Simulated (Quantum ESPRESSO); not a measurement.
# CdS (Hawleyite) under uniaxial strain along [110]

How do the gap, the valleys and the masses of CdS (Hawleyite) change under stress along [110]? The cell was relaxed beforehand at this level; its volume lies 4.8 % over that of the starting entry.

Main program and level: Quantum ESPRESSO 7.5; DFT PBE, scalar-relativistic, plane waves, PseudoDojo norm-conserving pseudopotentials, table sr-pbe-0.4.1-standard.

## 1. Set-up

The structure is cubic, space group F-43m (No. 216). The conventional cell has a = 5.926 Å, b = 5.926 Å, c = 5.926 Å, α = 90.00°, β = 90.00°, γ = 90.00°. Cd has 4 S at 2.57 Å nearest. S has 4 Cd at 2.57 Å nearest. Farther neighbours and most contacts between anions are not listed.

## 2. Ground state

The ground state of the cell from which the strained cells are made.

scf.in reads:

```
 &control
    calculation='scf',
    prefix='x',
    outdir='./tmp',
    pseudo_dir='./pseudo',
    tprnfor=.true.,
    tstress=.true.,
 /
 &system
    ibrav=0,
    nat=2,
    ntyp=2,
    ecutwfc=102.0,
    occupations='fixed',
    nbnd=15,
 /
 &electrons
    conv_thr=1.0d-12,
    mixing_beta=0.7,
    electron_maxstep=100,
 /
ATOMIC_SPECIES
 Cd    112.4140  Cd.upf
 S      32.0600  S.upf
CELL_PARAMETERS angstrom
     0.000000000    2.962770601    2.962770601
     2.962770601    0.000000000    2.962770601
     2.962770601    2.962770601    0.000000000
ATOMIC_POSITIONS crystal
 Cd     0.000000000   0.000000000   0.000000000
 S      0.750000000   0.750000000   0.750000000
K_POINTS automatic
 6 6 6 0 0 0
```

Started as:

```sh
> OMP_NUM_THREADS=1 mpirun -n 4 pw.x -nk 4 -in scf.in > scf.out
```

What it wrote:

```text
Program PWSCF v.7.5

     This program is part of the open-source Quantum ESPRESSO suite
     for quantum simulation of materials; please cite
         "P. Giannozzi et al., J. Phys.:Condens. Matter 21 395502 (2009);
         "P. Giannozzi et al., J. Phys.:Condens. Matter 29 465901 (2017);
         "P. Giannozzi et al., J. Chem. Phys. 152 154105 (2020);
     in publications or presentations arising from this work. More details at

     Message from routine setup:
[...]
Total force =     0.000000     Total SCF correction =     0.000000

     Computing stress (Cartesian axis) and pressure

          total   stress  (Ry/bohr**3)                   (kbar)     P=        0.64
   0.00000433  -0.00000000  -0.00000000            0.64       -0.00       -0.00
  -0.00000000   0.00000433  -0.00000000           -0.00        0.64       -0.00
  -0.00000000  -0.00000000   0.00000433           -0.00       -0.00        0.64

     Writing all to output data dir ./tmp/x.save/ :
     XML data file, charge density, pseudopotentials, collected wavefunctions

   JOB DONE.
[key lines of the parts left out:]
!    total energy              =    -372.83598095 Ry
convergence has been achieved in  11 iterations
```

Wall time 9.1 s (4 MPI ranks of Arm Neoverse V2, shared host); peak memory 0.1 GiB; 36 s of CPU time.

Numbers from this step:

| Item | Value |
| --- | --- |
| free energy | -5072.6919 eV |
| energy per atom | -2536.3460 eV |
| volume per atom | 26.01 Å³ |
| pressure | 0.064 GPa |
| gap on the ground-state mesh | 1.041 eV |

At this level the gap is 1.04 eV on the k-mesh of the self-consistent run, which can miss the band edges.

## 3. Cell, strain +0 %

The unstrained member of the series.

relax.in reads:

```
 &control
    calculation='relax',
    prefix='x',
    outdir='./tmp',
    pseudo_dir='./pseudo',
    tprnfor=.true.,
    tstress=.true.,
    forc_conv_thr=1.5d-04,
    etot_conv_thr=1.0d-06,
    nstep=40,
 /
 &system
    ibrav=0,
    nat=2,
    ntyp=2,
    ecutwfc=102.0,
    occupations='smearing',
    smearing='gaussian',
    degauss=0.001,
 /
 &electrons
    conv_thr=1.0d-10,
    mixing_beta=0.7,
    electron_maxstep=100,
 /
 &ions
 /
ATOMIC_SPECIES
 Cd    112.4140  Cd.upf
 S      32.0600  S.upf
CELL_PARAMETERS angstrom
    -0.000554439    2.963325040    2.964715851
     2.963325040   -0.000554439    2.964715851
     2.962770601    2.962770601    0.000000000
ATOMIC_POSITIONS crystal
 Cd     0.000000000   0.000000000   0.000000000
 S      0.750000000   0.750000000   0.750000000
K_POINTS automatic
 6 6 6 0 0 0
```

Started as:

```sh
> OMP_NUM_THREADS=1 mpirun -n 4 pw.x -nk 4 -in relax.in > relax.out
```

What it wrote:

```text
[banner, memory and clock lines left out]
Program PWSCF v.7.5

     Message from routine setup:
     using ibrav=0 with symmetry is DISCOURAGED, use correct ibrav instead

     G-vector sticks info

     bravais-lattice index     =            0
     lattice parameter (alat)  =       7.9213  a.u.
     unit-cell volume          =     351.3729 (a.u.)^3
     number of atoms/cell      =            2
     number of atomic types    =            2
[...]
Gradient error          =      7.7E-05 Ry/Bohr

     bfgs converged in   1 scf cycles and   0 bfgs steps
     (criteria: energy <  1.0E-06 Ry, force <  1.5E-04 Ry/Bohr)

     End of BFGS Geometry Optimization

     Final energy             =    -372.8359826252 Ry
Begin final coordinates

ATOMIC_POSITIONS (crystal)
Cd               0.0000000000        0.0000000000        0.0000000000
S                0.7500000000        0.7500000000        0.7500000000
End final coordinates

     XML data file, charge density, pseudopotentials, collected wavefunctions
[key lines of the parts left out:]
!    total energy              =    -372.83598263 Ry
the Fermi energy is     6.4349 ev
convergence has been achieved in   9 iterations
```

Elapsed: 23 s, on 4 MPI ranks; peak memory 0.11 GiB.

Hardly anything moved in the relaxation; the energy changed by under 0.2 meV an atom.

The pressure is 0.01 GPa.

## 4. Band edges, strain +0 %

Central differences along 13 directions give the curvature at each extremum. Two step lengths are used, which the caption names.

bands.in reads:

```
 &control
  verbosity = 'high'
    calculation='bands',
    prefix='x',
    outdir='./tmp',
    pseudo_dir='./pseudo',
 /
 &system
  nbnd = 21
    ibrav=0,
    nat=2,
    ntyp=2,
    ecutwfc=102.0,
    occupations='smearing',
    smearing='gaussian',
    degauss=0.001,
 /
 &electrons
  diago_full_acc = .true.
  diago_thr_init = 1.0d-9
    conv_thr=1.0d-10,
    mixing_beta=0.7,
    electron_maxstep=100,
 /
 ATOMIC_SPECIES
 Cd    112.4140  Cd.upf
 S      32.0600  S.upf
CELL_PARAMETERS angstrom
    -0.000554439    2.963325040    2.964715851
     2.963325040   -0.000554439    2.964715851
     2.962770601    2.962770601    0.000000000
ATOMIC_POSITIONS crystal
 Cd     0.000000000   0.000000000   0.000000000
 S      0.750000000   0.750000000   0.750000000
K_POINTS crystal
 106
   0.000000000  0.000000000  0.000000000 1
  -0.000000706  0.003773023  0.003772317 1
   0.003773023 -0.000000706  0.003772317 1
   0.003774793  0.003774793  0.000000000 1
   0.002667431  0.002667431  0.005334861 1
  -0.002668429  0.002668429  0.000000000 1
   0.002668683  0.005337112  0.002667431 1
  -0.002669681 -0.000001252  0.002667431 1
      [... 98 more points cut here ...]
```

Started as:

```sh
> OMP_NUM_THREADS=1 mpirun -n 4 pw.x -nk 4 -in bands.in > bands.out
```

What it wrote:

```text
[banner, memory and clock lines left out]
Program PWSCF v.7.5

     Atomic positions and unit cell read from directory:
     ./tmp/x.save/

     Message from routine setup:
     using ibrav=0 with symmetry is DISCOURAGED, use correct ibrav instead

     G-vector sticks info

     bravais-lattice index     =            0
     lattice parameter (alat)  =       7.9213  a.u.
     unit-cell volume          =     351.3729 (a.u.)^3
     number of atoms/cell      =            2
     number of atomic types    =            2
     number of electrons       =        26.00
[...]
12.8549  17.4984  17.6242  17.6295  19.4757

          k =-0.0000 0.0053 0.0000 (  6164 PWs)   bands (ev):

[...]
12.8549  17.4984  17.6242  17.6295  19.4757

          k =-0.0000 0.0000 0.0053 (  6165 PWs)   bands (ev):

[...]
12.8554  17.4984  17.6225  17.6311  19.4764

     [... levels at further points cut ...]
          k = 0.0116-0.0116-0.0116 (  6137 PWs)   bands (ev):

   -94.9602 -56.0234 -56.0234 -56.0233  -5.7635  -1.2458  -1.2458  -1.2450
    -0.8303  -0.8301   6.2853   6.3138   6.3154   7.3840  12.8443  12.8556
    12.8586  17.5141  17.6083  17.6143  19.4590

     XML data file, pseudopotentials, collected wavefunctions
```

Run time: 40 s. Hardware: 4 MPI ranks; peak memory 0.09 GiB; 2.7 min of CPU time.

Principal masses from central differences at 0.008 and 0.03 1/Å; none where several bands meet, where no mass tensor could be fitted or where the gap at the point is too small for a parabola; 0.04 and 0.08 1/Å away from Γ, extrapolated to zero step, since the plane-wave count jumps with k. Band extrema:

| band | point | k1 | k2 | k3 | valleys in the zone | degeneracy | E - E_VBM (eV) | direct gap there (eV) | m1 (m_e) | m2 (m_e) | m3 (m_e) | DOS mass of one valley (m_e) | conductivity mass (m_e) | non-parabolicity (1/eV) |
| --- | --- | --- | --- | --- | --- | --- | --- | --- | --- | --- | --- | --- | --- | --- |
| conduction | Γ | 0 | 0 | 0 | 1 | 1 | 1.038 | 1.038 | 0.118 | 0.118 | 0.118 | 0.118 | 0.118 | 0.95 |
| valence | Γ | 0 | 0 | 0 | 1 | 3 | 0 | 1.038 | - | - | - | - | - | - |

The gap is 1.038 eV.

## 5. Cell, strain -0.5 %

The strain along the axis is imposed. The two axes across it are adjusted in a few runs until their stresses vanish, with the ions relaxed where symmetry leaves them free; the last run is shown.

The cell differs from the one that the last finished run ended in (c 4.190 → 4.169 Å; other edges change by under 0.2 %).

Changes to relax.in since step 3:

```diff
@@ -31,5 +31,5 @@
 CELL_PARAMETERS angstrom
-    -0.000554439    2.963325040    2.964715851
-     2.963325040   -0.000554439    2.964715851
-     2.962770601    2.962770601    0.000000000
+    -0.008497360    2.956454108    2.973991922
+     2.956454108   -0.008497360    2.973991922
+     2.947956748    2.947956748    0.000000000
 ATOMIC_POSITIONS crystal
```

Started as:

```sh
> OMP_NUM_THREADS=1 mpirun -n 4 pw.x -nk 4 -in relax.in > relax.out
```

What it wrote:

```text
[banner, memory and clock lines left out]
Program PWSCF v.7.5

     Message from routine setup:
     using ibrav=0 with symmetry is DISCOURAGED, use correct ibrav instead

     G-vector sticks info

     bravais-lattice index     =            0
     lattice parameter (alat)  =       7.9245  a.u.
     unit-cell volume          =     350.8367 (a.u.)^3
     number of atoms/cell      =            2
     number of atomic types    =            2
[...]
bfgs converged in   5 scf cycles and   4 bfgs steps
     (criteria: energy <  1.0E-06 Ry, force <  1.5E-04 Ry/Bohr)

     End of BFGS Geometry Optimization

     Final energy             =    -372.8359640385 Ry

     File ./tmp/x.bfgs deleted, as requested
Begin final coordinates

ATOMIC_POSITIONS (crystal)
Cd               0.0005918917        0.0005918917       -0.0005918917
S                0.7494081083        0.7494081083        0.7505918917
End final coordinates

     XML data file, charge density, pseudopotentials, collected wavefunctions
[key lines of the parts left out:]
!    total energy              =    -372.83596404 Ry
the Fermi energy is     6.4692 ev
convergence has been achieved in   6 iterations
```

The job ended after 77 s (4 MPI ranks; peak memory 0.12 GiB; 5.1 min of CPU time).

Hardly anything moved in the relaxation; the energy changed by under 0.2 meV an atom.

With a free strain of +0.07 % and +0.38 %, built into this cell, the stress on the free axes is gone.

## 6. Band edges, strain -0.5 %

bands.in reads:

```
 &control
  verbosity = 'high'
    calculation='bands',
    prefix='x',
    outdir='./tmp',
    pseudo_dir='./pseudo',
 /
 &system
  nbnd = 21
    ibrav=0,
    nat=2,
    ntyp=2,
    ecutwfc=102.0,
    occupations='smearing',
    smearing='gaussian',
    degauss=0.001,
 /
 &electrons
  diago_full_acc = .true.
  diago_thr_init = 1.0d-9
    conv_thr=1.0d-10,
    mixing_beta=0.7,
    electron_maxstep=100,
 /
 ATOMIC_SPECIES
 Cd    112.4140  Cd.upf
 S      32.0600  S.upf
CELL_PARAMETERS angstrom
    -0.008497360    2.956454108    2.973991922
     2.956454108   -0.008497360    2.973991922
     2.947956748    2.947956748    0.000000000
ATOMIC_POSITIONS crystal
 Cd     0.000591892   0.000591892  -0.000591892
 S      0.749408108   0.749408108   0.750591892
K_POINTS crystal
 106
   0.000000000  0.000000000  0.000000000 1
  -0.000010819  0.003764274  0.003753455 1
   0.003764274 -0.000010819  0.003753455 1
   0.003786604  0.003786604  0.000000000 1
   0.002654094  0.002654094  0.005308187 1
  -0.002669394  0.002669394  0.000000000 1
   0.002669883  0.005339277  0.002654094 1
  -0.002685184 -0.000015790  0.002654094 1
      [... 98 more points cut here ...]
```

Started as:

```sh
> OMP_NUM_THREADS=1 mpirun -n 4 pw.x -nk 4 -in bands.in > bands.out
```

What it wrote:

```text
[banner, memory and clock lines left out]
Program PWSCF v.7.5

     Atomic positions and unit cell read from directory:
     ./tmp/x.save/

     Message from routine setup:
     using ibrav=0 with symmetry is DISCOURAGED, use correct ibrav instead

     G-vector sticks info

     bravais-lattice index     =            0
     lattice parameter (alat)  =       7.9245  a.u.
     unit-cell volume          =     350.8367 (a.u.)^3
     number of atoms/cell      =            2
     number of atomic types    =            2
     number of electrons       =        26.00
[...]
12.9071  17.5227  17.6154  17.6875  19.4308

          k = 0.0000 0.0053 0.0000 (  6097 PWs)   bands (ev):

[...]
12.9071  17.5227  17.6154  17.6875  19.4308

          k = 0.0000-0.0000 0.0053 (  6101 PWs)   bands (ev):

[...]
12.9077  17.5228  17.6132  17.6895  19.4318

     [... levels at further points cut ...]
          k = 0.0116-0.0116-0.0116 (  6094 PWs)   bands (ev):

   -94.9421 -56.0060 -56.0056 -56.0042  -5.7515  -1.2319  -1.2298  -1.2272
    -0.8136  -0.8116   6.2985   6.3258   6.3513   7.4074  12.8364  12.8743
    12.9109  17.5362  17.6016  17.6728  19.4365

     XML data file, pseudopotentials, collected wavefunctions
```

The job ended after 37 s (4 MPI ranks; peak memory 0.12 GiB; 2.5 min of CPU time).

Principal masses from central differences at 0.008 and 0.03 1/Å; none where several bands meet, where no mass tensor could be fitted or where the gap at the point is too small for a parabola; 0.04 and 0.08 1/Å away from Γ, extrapolated to zero step, since the plane-wave count jumps with k; none for the valence maximum, since another band lies close below it and the curvature changes within a few kT or between the two step lengths. Band extrema:

| band | point | k1 | k2 | k3 | valleys in the zone | degeneracy | E - E_VBM (eV) | direct gap there (eV) | m1 (m_e) | m2 (m_e) | m3 (m_e) | DOS mass of one valley (m_e) | conductivity mass (m_e) | non-parabolicity (1/eV) |
| --- | --- | --- | --- | --- | --- | --- | --- | --- | --- | --- | --- | --- | --- | --- |
| conduction | Γ | 0 | 0 | 0 | 1 | 1 | 1.026 | 1.026 | 0.117 | 0.118 | 0.119 | 0.118 | 0.118 | 0.94 |
| valence | Γ | 0 | 0 | 0 | 1 | 1 | 0 | 1.026 | - | - | - | - | - | - |

The gap is 1.026 eV, -12 meV against the first member of the series.

## 7. Cell, strain +0.5 %

The cell differs from the one that the last finished run ended in (c 4.169 → 4.211 Å, α 60.2 → 59.8°, β 60.2 → 59.8°; other edges change by under 0.2 %).

Changes to relax.in since step 5:

```diff
@@ -31,5 +31,5 @@
 CELL_PARAMETERS angstrom
-    -0.008497360    2.956454108    2.973991922
-     2.956454108   -0.008497360    2.973991922
-     2.947956748    2.947956748    0.000000000
+     0.007169141    2.970415313    2.955150085
+     2.970415313    0.007169141    2.955150085
+     2.977584454    2.977584454    0.000000000
 ATOMIC_POSITIONS crystal
```

Started as:

```sh
> OMP_NUM_THREADS=1 mpirun -n 4 pw.x -nk 4 -in relax.in > relax.out
```

What it wrote:

```text
[banner, memory and clock lines left out]
Program PWSCF v.7.5

     Message from routine setup:
     using ibrav=0 with symmetry is DISCOURAGED, use correct ibrav instead

     G-vector sticks info

     bravais-lattice index     =            0
     lattice parameter (alat)  =       7.9180  a.u.
     unit-cell volume          =     351.9151 (a.u.)^3
     number of atoms/cell      =            2
     number of atomic types    =            2
[...]
bfgs converged in   5 scf cycles and   4 bfgs steps
     (criteria: energy <  1.0E-06 Ry, force <  1.5E-04 Ry/Bohr)

     End of BFGS Geometry Optimization

     Final energy             =    -372.8359715940 Ry

     File ./tmp/x.bfgs deleted, as requested
Begin final coordinates

ATOMIC_POSITIONS (crystal)
Cd              -0.0004978820       -0.0004978820        0.0004978820
S                0.7504978820        0.7504978820        0.7495021180
End final coordinates

     XML data file, charge density, pseudopotentials, collected wavefunctions
[key lines of the parts left out:]
!    total energy              =    -372.83597159 Ry
the Fermi energy is     6.4014 ev
convergence has been achieved in   6 iterations
```

Run time: 78 s. Hardware: 4 MPI ranks; peak memory 0.12 GiB.

No atom moved by 0.005 Å in the relaxation.

With a free strain of +0.02 % and -0.26 %, built into this cell, the stress on the free axes is gone.

## 8. Band edges, strain +0.5 %

bands.in reads:

```
 &control
  verbosity = 'high'
    calculation='bands',
    prefix='x',
    outdir='./tmp',
    pseudo_dir='./pseudo',
 /
 &system
  nbnd = 21
    ibrav=0,
    nat=2,
    ntyp=2,
    ecutwfc=102.0,
    occupations='smearing',
    smearing='gaussian',
    degauss=0.001,
 /
 &electrons
  diago_full_acc = .true.
  diago_thr_init = 1.0d-9
    conv_thr=1.0d-10,
    mixing_beta=0.7,
    electron_maxstep=100,
 /
 ATOMIC_SPECIES
 Cd    112.4140  Cd.upf
 S      32.0600  S.upf
CELL_PARAMETERS angstrom
     0.007169141    2.970415313    2.955150085
     2.970415313    0.007169141    2.955150085
     2.977584454    2.977584454    0.000000000
ATOMIC_POSITIONS crystal
 Cd    -0.000497882  -0.000497882   0.000497882
 S      0.750497882   0.750497882   0.749502118
K_POINTS crystal
 106
   0.000000000  0.000000000  0.000000000 1
   0.000009128  0.003782050  0.003791178 1
   0.003782050  0.000009128  0.003791178 1
   0.003762614  0.003762614  0.000000000 1
   0.002680768  0.002680768  0.005361536 1
  -0.002667859  0.002667859  0.000000000 1
   0.002667024  0.005334883  0.002680768 1
  -0.002654115  0.000013744  0.002680768 1
      [... 98 more points cut here ...]
```

Started as:

```sh
> OMP_NUM_THREADS=1 mpirun -n 4 pw.x -nk 4 -in bands.in > bands.out
```

What it wrote:

```text
[banner, memory and clock lines left out]
Program PWSCF v.7.5

     Atomic positions and unit cell read from directory:
     ./tmp/x.save/

     Message from routine setup:
     using ibrav=0 with symmetry is DISCOURAGED, use correct ibrav instead

     G-vector sticks info

     bravais-lattice index     =            0
     lattice parameter (alat)  =       7.9180  a.u.
     unit-cell volume          =     351.9151 (a.u.)^3
     number of atoms/cell      =            2
     number of atomic types    =            2
     number of electrons       =        26.00
[...]
12.8597  17.4674  17.5702  17.6385  19.4126

          k =-0.0000 0.0053-0.0000 (  6127 PWs)   bands (ev):

[...]
12.8597  17.4674  17.5702  17.6385  19.4126

          k =-0.0000 0.0000 0.0053 (  6131 PWs)   bands (ev):

[...]
12.8603  17.4673  17.5722  17.6368  19.4122

     [... levels at further points cut ...]
          k = 0.0116-0.0116-0.0116 (  6125 PWs)   bands (ev):

   -94.9787 -56.0428 -56.0416 -56.0412  -5.7754  -1.2637  -1.2612  -1.2596
    -0.8490  -0.8474   6.2706   6.2802   6.3019   7.3596  12.8082  12.8317
    12.8574  17.4828  17.5552  17.6226  19.4252

     XML data file, pseudopotentials, collected wavefunctions
```

Elapsed: 38 s, on 4 MPI ranks; peak memory 0.12 GiB; 2.5 min of CPU time.

Principal masses from central differences at 0.008 and 0.03 1/Å; none where several bands meet, where no mass tensor could be fitted or where the gap at the point is too small for a parabola; 0.04 and 0.08 1/Å away from Γ, extrapolated to zero step, since the plane-wave count jumps with k; none for the valence maximum, since another band lies close below it and the curvature changes within a few kT or between the two step lengths. Band extrema:

| band | point | k1 | k2 | k3 | valleys in the zone | degeneracy | E - E_VBM (eV) | direct gap there (eV) | m1 (m_e) | m2 (m_e) | m3 (m_e) | DOS mass of one valley (m_e) | conductivity mass (m_e) | non-parabolicity (1/eV) |
| --- | --- | --- | --- | --- | --- | --- | --- | --- | --- | --- | --- | --- | --- | --- |
| conduction | Γ | 0 | 0 | 0 | 1 | 1 | 1.026 | 1.026 | 0.117 | 0.117 | 0.118 | 0.118 | 0.118 | 0.94 |
| valence | Γ | 0 | 0 | 0 | 1 | 1 | 0 | 1.026 | - | - | - | - | - | - |

The gap is 1.026 eV, -12 meV against the first member of the series.

[end of part 1 of 3]

[Launcher and loader lines and one remark on files are left out of these logs.]

[Logs are printed without paths, hosts, clocks, repeated set-up lines and the standing remarks that a program may print on its own settings, such as how far it seeks lower states.]

[Hosts, paths, dates, database ids (printed as entryN), source tags and the programs' standing remarks are cut or masked in the printed files.]
